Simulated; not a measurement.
# Charge state +1 of H_i (bond centre, by O) in TiAl2O5 (Cmcm)

Aim: the structure, spin and electronic states of H_i (bond centre, by O) in TiAl2O5 (Cmcm) with charge +1. The model is a cell of 128 host atoms with 1 H put in.

Calculated with an electronic-structure code; plane-wave PAW DFT, LDA; relaxation and single points of a defect supercell at fixed charge in a uniform background.

**1. The structure**

The cell holds 129 atoms: 16 Ti, 32 Al, 80 O and 1 H. Cell: a = 14.296 Å, b = 9.935 Å, c = 9.542 Å, α = 90.0°, β = 90.0°, γ = 111.1°. It derives from TiAl2O5 (space group Cmcm). Nearest the centre at fractional (0.604, 0.664, 0.439): H129 at 0.00 Å, O90 at 0.92 Å, Al86 at 0.92 Å, O89 at 2.04 Å, O93 at 2.12 Å, O79 at 2.20 Å, O96 at 2.22 Å, Al85 at 2.31 Å. The cell carries charge +1.

Screening for the image-charge correction: ε∞ = (4.04, 4.01, 4.42), ε0 = (10.47, 9.50, 23.16), from a response run on this crystal (DFPT, PBEsol) at that run's own cell.

The cell's shortest repeat is 9.5 Å.

**2. Relaxing the atoms, LDA**

Each atom starts 0.05 Å or so off its site in a random direction. Forces are taken at the zone centre alone. The cell holds 1 electron fewer than the neutral one, with a uniform background that keeps it neutral on the whole.

Input file qp1.relax_smeared/input.yaml:

```yaml
crystal:
  lattice:
    - [-3.57390704, 0.0, 0.0]
    - [1.78695352, -4.63500727, 0.0]
    - [0.0, 0.0, 9.54202635]
  atoms:
    - { symbol: Ti, position: [0.31364065, 0.6272813, 0.25] }
    - { symbol: Ti, position: [0.68635935, 0.3727187, 0.75] }
    - { symbol: Al, position: [0.35954978, 0.71909957, 0.94355071] }
    - { symbol: Al, position: [0.64045022, 0.28090043, 0.05644929] }
    - { symbol: Al, position: [0.35954978, 0.71909957, 0.55644929] }
    - { symbol: Al, position: [0.64045022, 0.28090043, 0.44355071] }
    - { symbol: O, position: [0.18736305, 0.3747261, 0.06644794] }
    - { symbol: O, position: [0.81263695, 0.6252739, 0.93355206] }
    - { symbol: O, position: [0.81263695, 0.6252739, 0.56644794] }
    - { symbol: O, position: [0.18736305, 0.3747261, 0.43355206] }
    - { symbol: O, position: [0.45502082, 0.91004164, 0.11767617] }
    - { symbol: O, position: [0.54497918, 0.08995836, 0.88232383] }
    - { symbol: O, position: [0.73428831, 0.46857663, 0.25] }
    - { symbol: O, position: [0.26571169, 0.53142337, 0.75] }
    - { symbol: O, position: [0.45502082, 0.91004164, 0.38232383] }
    - { symbol: O, position: [0.54497918, 0.08995836, 0.61767617] }
  supercell: [4, 2, 1]
  defects:
    - { interstitial: { symbol: H, position: [0.603507, 0.664029, 0.438969] } }
total_charge: 1
basis:
  ecutwfc: 420
  xc_grid: 2
hamiltonian:
  xc: lda
kpoints:
  mp_grid: { grid: [1, 1, 1] }
scf:
  occupations: { method: fermi_dirac, width: 0.01 }
  max_iter: 60
output:
  forces: true
  charged_corrections: { epsilon: [4.04, 4.01, 4.42], static_epsilon: [10.47, 9.5, 23.16] }
relax:
  f_tol: 0.01
  max_steps: 80
  random_displacement: { amplitude: 0.05, seed: 7 }
checkpoint:
  write: "../qp1.relax_smeared.run"
  compress: false
  write_wavefunctions: true
  write_every: 100000
```

The run is started by

```
$ dft run input.yaml --threads 4 --pin off --max-ram 7536MiB --backend cpu --events-out ev --progress --plain --runs-dir out
```

Numbers of over 12 decimals in the logs are rounded to 6 here.

Output:

```text
[... repeated set-up lines and file paths are left out, and long positions are rounded to six places ...]
Engine: dft, x86_64-unknown-linux-gnu
Pseudopotentials: kind: paw
Pseudopotential: Ti, paw, valence charge 12, recommended cutoff 420 eV (normal), Ti.paw
Pseudopotential: Al, paw, valence charge 3, recommended cutoff 420 eV (normal), Al.paw
Pseudopotential: O, paw, valence charge 6, recommended cutoff 420 eV (normal), O.paw
Pseudopotential: H, paw, valence charge 1, recommended cutoff 420 eV (normal), H.paw
Functional definition: SPW92
  exchange = slater_x
  correlation = pw_c
Crystal: 129 atoms, lattice volume = 1264.516 Å³
Basis set: ecut = 420 eV, 24705 PW (Γ), exchange–correlation on 192×144×128 points (8 copies of the dense FFT grid, shifted against one another)
Bands: 513, of which v1, the nominal top of the filled ones, is band 384 counted from 1 (383 counted from 0)
Symmetry: 1 space group operations
k-points: 1
Non-local potential: Ti, projectors of the file, l = 0: 3, l = 1: 2, l = 2: 3, l = 3: 1
Non-local potential: Al, projectors of the file, l = 0: 2, l = 1: 2, l = 2: 1
Non-local potential: O, projectors of the file, l = 0: 2, l = 1: 2, l = 2: 1
Non-local potential: H, projectors of the file, l = 0: 2, l = 1: 1
PAW form: soft (Blöchl's): semilocal exchange-correlation on the pseudo side does not see the compensation charge
PAW frozen core: Ti, regenerated for the run's functional, and the local potential with it (the file was generated under x = pbe(κ = 0.804, μ = 0.219515), c = pbe(β = 0.066725))
PAW frozen core: Al, regenerated for the run's functional, and the local potential with it (the file was generated under x = pbe(κ = 0.804, μ = 0.219515), c = pbe(β = 0.066725))
PAW frozen core: O, regenerated for the run's functional, and the local potential with it (the file was generated under x = pbe(κ = 0.804, μ = 0.219515), c = pbe(β = 0.066725))
PAW one-centre angular grid: Ti, 590 points (default); XC on 64 Gauss nodes
PAW one-centre angular grid: Al, 110 points (default); XC on 64 Gauss nodes
PAW one-centre angular grid: O, 110 points (default); XC on 64 Gauss nodes
PAW one-centre angular grid: H, 110 points (default); XC on 64 Gauss nodes
Initial density: superposition of atomic densities (neutral atoms scaled as one to the charged cell's electrons: chi_scale 0, normalization atom), corrected by the library's trained network
Initial wavefunctions: pseudopotential atomic-orbital guess
Functional: x = slater, c = lda
SCF iter   1: F=—  HF=-100248.085078 eV  |F-HF|=—  |Δ(HF+E_count)|=         —  Δρ=2.02e-2  dr2=6.11e0  ethr=1.77e-3  ⟨swp⟩=6.0  Hψ=2172  notcnv=0  defer=35
preconditioner: auto → Resta (q_TF=auto, 2.511 Å⁻¹)  ε∞=5.3  [insulator: Δε(μ)=2.473 eV  Ē_g=12.799 eV  σ=0.010 eV  W_gap=1.00  n_scr=328 (ndim 8)  ℏωp=26.4 eV  f_vac=0.051  D(μ)=0.00/eV (n_scr^D=0)  ε∞_Penn≈5.3]
SCF iter   2: F=—  HF=-100246.864545 eV  |F-HF|=—  |Δ(HF+E_count)|=    1.22e0  Δρ=1.01e-2  dr2=1.40e0  ethr=7.95e-4  ⟨swp⟩=3.0  Hψ=917  notcnv=0  defer=123
SCF iter   3: F=—  HF=-100246.599261 eV  |F-HF|=—  |Δ(HF+E_count)|=   2.65e-1  Δρ=4.14e-3  dr2=3.20e-1  ethr=1.82e-4  ⟨swp⟩=4.0  Hψ=963  notcnv=0  defer=123
SCF iter   4: F=—  HF=-100246.508490 eV  |F-HF|=—  |Δ(HF+E_count)|=   9.08e-2  Δρ=1.78e-3  dr2=7.70e-2  ethr=4.16e-5  ⟨swp⟩=3.0  Hψ=916  notcnv=0  defer=124
SCF iter   5: F=—  HF=-100246.485166 eV  |F-HF|=—  |Δ(HF+E_count)|=   2.33e-2  Δρ=6.26e-4  dr2=8.71e-3  ethr=1.00e-5  ⟨swp⟩=5.0  Hψ=962  notcnv=0  defer=124
SCF iter   6: F=—  HF=-100246.482723 eV  |F-HF|=—  |Δ(HF+E_count)|=   2.44e-3  Δρ=4.09e-4  dr2=2.43e-3  ethr=1.13e-6  ⟨swp⟩=2.0  Hψ=963  notcnv=0  defer=124
SCF iter   7: F=—  HF=-100246.484566 eV  |F-HF|=—  |Δ(HF+E_count)|=   1.84e-3  Δρ=1.28e-4  dr2=2.25e-4  ethr=3.16e-7  ⟨swp⟩=3.0  Hψ=1002  notcnv=0  defer=124
SCF iter   8: F=—  HF=-100246.484525 eV  |F-HF|=—  |Δ(HF+E_count)|=   4.15e-5  Δρ=6.09e-5  dr2=5.15e-5  ethr=2.93e-8  ⟨swp⟩=3.0  Hψ=878  notcnv=0  defer=124
SCF iter   9: F=—  HF=-100246.484518 eV  |F-HF|=—  |Δ(HF+E_count)|=   6.89e-6  Δρ=2.64e-5  dr2=1.05e-5  ethr=6.70e-9  ⟨swp⟩=3.0  Hψ=754  notcnv=0  defer=124
SCF iter  10: F=—  HF=-100246.484517 eV  |F-HF|=—  |Δ(HF+E_count)|=   7.51e-7  Δρ=1.38e-5  dr2=2.73e-6  ethr=3.26e-10  ⟨swp⟩=4.0  Hψ=1604  notcnv=0
SCF iter  11: F=-100246.484516 eV  HF=-100246.484517 eV  |F-HF|=1.60e-7  |Δ(HF+E_count)|=   3.06e-7  Δρ=5.29e-6  dr2=3.93e-7  ethr=3.26e-10  ⟨swp⟩=4.0  Hψ=1284  notcnv=0
SCF 1 converged in 11 iterations: F = -100246.484516 eV  dr2 = 3.93e-7
  greatest PAW one-centre occupation: 0.999 electrons in one spin orbital (limit 2), on the Ti atom at site 16 (counted from 0), in its partial waves of l = 0
relax step   1: F+E_penalty+E_count = -100246.48451640 eV  Δ(F+E_penalty+E_count) = +0.000e0 eV  max|allowed force component| = 4.550e1 eV/Å  Δτ_max = 0.0000 Å  (11 SCF iters, dr2 threshold 2.50e-6 eV, accepted)
[... the SCF cycles and remarks between the steps are left out from here to the last step ...]
relax step   2: F+E_penalty+E_count = -100255.03244509 eV  Δ(F+E_penalty+E_count) = -8.548e0 eV  max|allowed force component| = 2.054e1 eV/Å  Δτ_max = 0.1168 Å  (7 SCF iters, dr2 threshold 1.00e-4 eV, accepted)
relax step   3: F+E_penalty+E_count = -100258.20313920 eV  Δ(F+E_penalty+E_count) = -3.171e0 eV  max|allowed force component| = 1.232e1 eV/Å  Δτ_max = 0.1925 Å  (7 SCF iters, dr2 threshold 1.00e-4 eV, accepted)
relax step   4: F+E_penalty+E_count = -100260.34480155 eV  Δ(F+E_penalty+E_count) = -2.142e0 eV  max|allowed force component| = 5.801e0 eV/Å  Δτ_max = 0.2000 Å  (6 SCF iters, dr2 threshold 1.00e-4 eV, accepted)
relax step   5: F+E_penalty+E_count = -100261.40923183 eV  Δ(F+E_penalty+E_count) = -1.064e0 eV  max|allowed force component| = 3.647e0 eV/Å  Δτ_max = 0.1949 Å  (5 SCF iters, dr2 threshold 1.00e-4 eV, accepted)
relax step   6: F+E_penalty+E_count = -100261.89752083 eV  Δ(F+E_penalty+E_count) = -4.883e-1 eV  max|allowed force component| = 2.643e0 eV/Å  Δτ_max = 0.1962 Å  (5 SCF iters, dr2 threshold 1.00e-4 eV, accepted)
relax step   7: F+E_penalty+E_count = -100262.29907623 eV  Δ(F+E_penalty+E_count) = -4.016e-1 eV  max|allowed force component| = 1.921e0 eV/Å  Δτ_max = 0.2000 Å  (6 SCF iters, dr2 threshold 1.00e-4 eV, accepted)
relax step   8: F+E_penalty+E_count = -100262.67872977 eV  Δ(F+E_penalty+E_count) = -3.797e-1 eV  max|allowed force component| = 1.139e0 eV/Å  Δτ_max = 0.2000 Å  (6 SCF iters, dr2 threshold 1.00e-4 eV, accepted)
relax step   9: F+E_penalty+E_count = -100262.91764527 eV  Δ(F+E_penalty+E_count) = -2.389e-1 eV  max|allowed force component| = 6.837e-1 eV/Å  Δτ_max = 0.2000 Å  (6 SCF iters, dr2 threshold 1.00e-4 eV, accepted)
relax step  10: F+E_penalty+E_count = -100263.01365650 eV  Δ(F+E_penalty+E_count) = -9.601e-2 eV  max|allowed force component| = 5.369e-1 eV/Å  Δτ_max = 0.1950 Å  (6 SCF iters, dr2 threshold 1.00e-4 eV, accepted)
relax step  11: F+E_penalty+E_count = -100263.08980644 eV  Δ(F+E_penalty+E_count) = -7.615e-2 eV  max|allowed force component| = 2.798e-1 eV/Å  Δτ_max = 0.2000 Å  (6 SCF iters, dr2 threshold 1.00e-4 eV, accepted)
relax step  12: F+E_penalty+E_count = -100263.13303158 eV  Δ(F+E_penalty+E_count) = -4.323e-2 eV  max|allowed force component| = 3.182e-1 eV/Å  Δτ_max = 0.1957 Å  (6 SCF iters, dr2 threshold 2.13e-5 eV, accepted)
relax step  13: F+E_penalty+E_count = -100263.13776309 eV  Δ(F+E_penalty+E_count) = -4.732e-3 eV  max|allowed force component| = 2.724e-1 eV/Å  Δτ_max = 0.0887 Å  (6 SCF iters, dr2 threshold 2.75e-5 eV, accepted)
relax step  14: F+E_penalty+E_count = -100263.14259119 eV  Δ(F+E_penalty+E_count) = -4.828e-3 eV  max|allowed force component| = 1.115e-1 eV/Å  Δτ_max = 0.0240 Å  (4 SCF iters, dr2 threshold 5.44e-5 eV, accepted)
relax step  15: F+E_penalty+E_count = -100263.14356030 eV  Δ(F+E_penalty+E_count) = -9.691e-4 eV  max|allowed force component| = 3.844e-2 eV/Å  Δτ_max = 0.0104 Å  (5 SCF iters, dr2 threshold 2.08e-6 eV, accepted)
relax step  16: F+E_penalty+E_count = -100263.14376355 eV  Δ(F+E_penalty+E_count) = -2.033e-4 eV  max|allowed force component| = 9.566e-3 eV/Å  Δτ_max = 0.0019 Å  (5 SCF iters, dr2 threshold 1.76e-7 eV, accepted)
iter 1 solved again at ethr=1.50e-11 eV; its pass at ethr=3.10e-3 eV (dr2=1.15e-7 eV) is discarded
SCF iter   1: F=—  HF=-100263.143764 eV  |F-HF|=—  |Δ(HF+E_count)|=         —  Δρ=3.06e-6  dr2=1.16e-7  ethr=1.50e-11  ⟨swp⟩=1.0  Hψ=1423  notcnv=0  defer=121
SCF iter   2: F=-100263.143764 eV  HF=-100263.143764 eV  |F-HF|=1.64e-8  |Δ(HF+E_count)|=   1.30e-8  Δρ=1.66e-6  dr2=4.49e-8  ethr=1.30e-11  ⟨swp⟩=2.0  Hψ=1531  notcnv=0
SCF 17 converged in 2 iterations: F = -100263.143764 eV  dr2 = 4.49e-8
relax step  17: F+E_penalty+E_count = -100263.14376358 eV  Δ(F+E_penalty+E_count) = -2.280e-8 eV  max|allowed force component| = 9.577e-3 eV/Å  Δτ_max = 0.0000 Å  (2 SCF iters, accepted)
NSCF: frozen V_eff on 1 k-points
the band table was solved once a step of the walk had ended and its energy, with any forces and stress, was formed, with the checks that follow a solve (2123 applications of the Hamiltonian). They found nothing against the state; [...]
SCF converged after 2 iterations
Free energy (F): -100263.143764 eV
Harris-Foulkes:  -100263.143764 eV  (|F-HF|=1.64e-8)
Internal energy: -100263.143764 eV  (E = F + TS)
E sigma→0 (E₀):  -100263.143764 eV
Fermi energy:    8.487781 eV
--- Per-component energies (eV) ---
  E_band       = -3614.061778
  E_kinetic    = 19408.433046
  E_local      = -48697.896769  (includes V_loc(G=0)·N_el)
  E_nonlocal   = 4418.009996
  E_hartree    = 18779.441040
  E_xc         = -8719.483188
  E_vxc        = -10492.232467  (∫ρ·V_xc dr)
  E_paw        = -41946.649846  (= ΣΔE_a)
  E_vpaw       = -5809.462471  (= ΣTr[D̂ρ^β])
  E_aug_tail   = 0.203527  (compensation charges beyond the density's cutoff)
  E_ewald      = -43519.953423
  E_core_change = 14.751853  (= ΣΔE_core)
  E_smearing   = -0.000000  (= −TS)
  E_closure    = -0.000000  (closes the sum)
  E_deformation_potential = 17.550821  (in the stress; not in F)
  Σ components = -100263.143764   (vs F -100263.143764, Δ=0.00e0)
--- Forces (eV/Å), atoms counted from 1 ---
  atom   1  Ti    -0.00019932    -0.00028200     0.00124302
  atom   2  Ti     0.00008248    -0.00213443    -0.00016798
  [... 76 atoms left out ...]
  atom  79  O     -0.00590328     0.00133144     0.00154335
  [... 1 atom left out ...]
  atom  81  Ti     0.00112452    -0.00064598     0.00292544
  [... 3 atoms left out ...]
  atom  85  Al    -0.00155594     0.00320782     0.00124213
  atom  86  Al     0.00128462    -0.00265410    -0.00343445
  [... 2 atoms left out ...]
  atom  89  O     -0.00171362    -0.00190115     0.00002964
  atom  90  O     -0.00090542     0.00928607    -0.00439312
  [... 2 atoms left out ...]
  atom  93  O     -0.00051374    -0.00000940    -0.00291178
  [... 2 atoms left out ...]
  atom  96  O      0.00740582    -0.00023103     0.00076639
  [... 25 atoms left out ...]
  atom 122  O      0.00409130     0.00055477     0.00233248
  [... 6 atoms left out ...]
  atom 129  H      0.00369774    -0.00957696     0.00591937
  max |Σ_I F_I| component: 3.99e-5 eV/Å
--- Charged-cell corrections in eV (Makov–Payne, q = +1.000 e, ε = [10.470, 9.500, 23.160]) ---
  F (periodic)     = -100263.143764  (uncorrected; the corrections below are reported, never added to it)
  E_corr1          = +0.120548  (monopole, q²α_M/2ε̄L, of the cell on which ε is isotropic)
  F Makov-Payne    = -100263.023216  (F + E_corr1; no measured alignment; for a localised charge, not one spread in a band: unchecked)
  no potential alignment in this run, which stands beside a crystal: run the host's input off dft write-host-input, and read the two finished runs by dft place-levels (neither reads a slab, a wire or a sheet, whose cell leaves a vacuum)
--- Band table (eV) ---
  k-point 0: bands = ["-48.7254", "-48.6683", "-48.6640", "-48.6548", [... 505 left out ...] "17.9533", "18.0533", "18.0766", "18.1047"]
--- Relaxed structure (17 steps of the walk, 17 accepted, 0 SCFs on fresh bases) ---
  F+E_penalty+E_count = -100263.14376358 eV   max|allowed force component| = 9.577e-3 eV/Å
  atoms:
    - { symbol: Ti, position: [0.078970, 0.315250, 0.250594] }
    - { symbol: Ti, position: [0.171737, 0.186871, 0.750379] }
    [... 76 atoms left out ...]
    - { symbol: O, position: [0.615842, 0.454368, 0.382978] }
    [... 1 atom left out ...]
    - { symbol: Ti, position: [0.579796, 0.817496, 0.246573] }
    [... 3 atoms left out ...]
    - { symbol: Al, position: [0.593267, 0.872011, 0.574016] }
    - { symbol: Al, position: [0.667124, 0.640386, 0.445002] }
    [... 2 atoms left out ...]
    - { symbol: O, position: [0.696952, 0.807459, 0.560622] }
    - { symbol: O, position: [0.537156, 0.646514, 0.412771] }
    [... 2 atoms left out ...]
    - { symbol: O, position: [0.685315, 0.737576, 0.253062] }
    [... 2 atoms left out ...]
    - { symbol: O, position: [0.637937, 0.544977, 0.618422] }
    [... 25 atoms left out ...]
    - { symbol: O, position: [0.800199, 0.689892, 0.435840] }
    [... 6 atoms left out ...]
    - { symbol: H, position: [0.512334, 0.547852, 0.371174] }
```

Elapsed: 2.6 min, on 4 threads of Intel Xeon Platinum 8488C (Sapphire Rapids), shared host; peak memory 2.2 GiB; 9.5 min of CPU time.

Step by step:

| step | energy less that of the first step (eV) | largest force component (eV/Å) |
| --- | --- | --- |
| 1 | 0.0000 | 45.5018 |
| 2 | -8.5479 | 20.5427 |
| 3 | -11.7186 | 12.3219 |
| 4 | -13.8603 | 5.8008 |
| 5 | -14.9247 | 3.6465 |
| 6 | -15.4130 | 2.6434 |
| 7 | -15.8146 | 1.9207 |
| 8 | -16.1942 | 1.1395 |
| 9 | -16.4331 | 0.6837 |
| 10 | -16.5291 | 0.5369 |
| 11 | -16.6053 | 0.2798 |
| 12 | -16.6485 | 0.3182 |
| 13 | -16.6532 | 0.2724 |
| 14 | -16.6581 | 0.1115 |
| 15 | -16.6590 | 0.0384 |
| 16 | -16.6592 | 0.0096 |
| 17 | -16.6592 | 0.0096 |

The atoms that moved most (Å, from the sites as typed, ahead of the random displacement):

| atom | dx | dy | dz | length |
| --- | --- | --- | --- | --- |
| H129 | 0.887 | 1.077 | -0.648 | 1.538 |
| O90 | -0.009 | 0.378 | -0.199 | 0.428 |
| Al85 | -0.005 | -0.116 | 0.167 | 0.203 |
| O95 | -0.006 | 0.092 | 0.072 | 0.118 |
| O57 | -0.081 | 0.053 | -0.058 | 0.112 |
| Al86 | -0.102 | 0.000 | 0.013 | 0.103 |
| O89 | 0.069 | 0.048 | -0.056 | 0.101 |
| Ti66 | -0.010 | -0.084 | 0.038 | 0.093 |

The largest force component ends at 0.0096 eV/Å, within the tolerance of 0.01 eV/Å. The energy fell by 16.66 eV, counted from the randomly displaced start.

Neighbours of H129 at the end:

| atom | distance (Å) |
| --- | --- |
| O90 | 0.997 |
| O47 | 2.005 |
| O79 | 2.013 |
| Al54 | 2.181 |
| Al86 | 2.185 |
| O61 | 2.749 |
| O93 | 2.754 |
| Ti81 | 2.768 |

[end of part 1 of 2]

[Logs are printed without paths, hosts, clocks, repeated set-up lines and the standing remarks that a program may print on its own settings, such as how far it seeks lower states.]

[Hosts, paths, dates, database ids (printed as entryN), source tags and the programs' standing remarks are cut or masked in the printed files.]

[A defect's name tells the site on which it was built; relaxed atoms can leave that site.]

[For some hosts the program warned that the k-mesh of the response run may be too coarse for force constants and the static dielectric constant; such warnings are not shown here.]
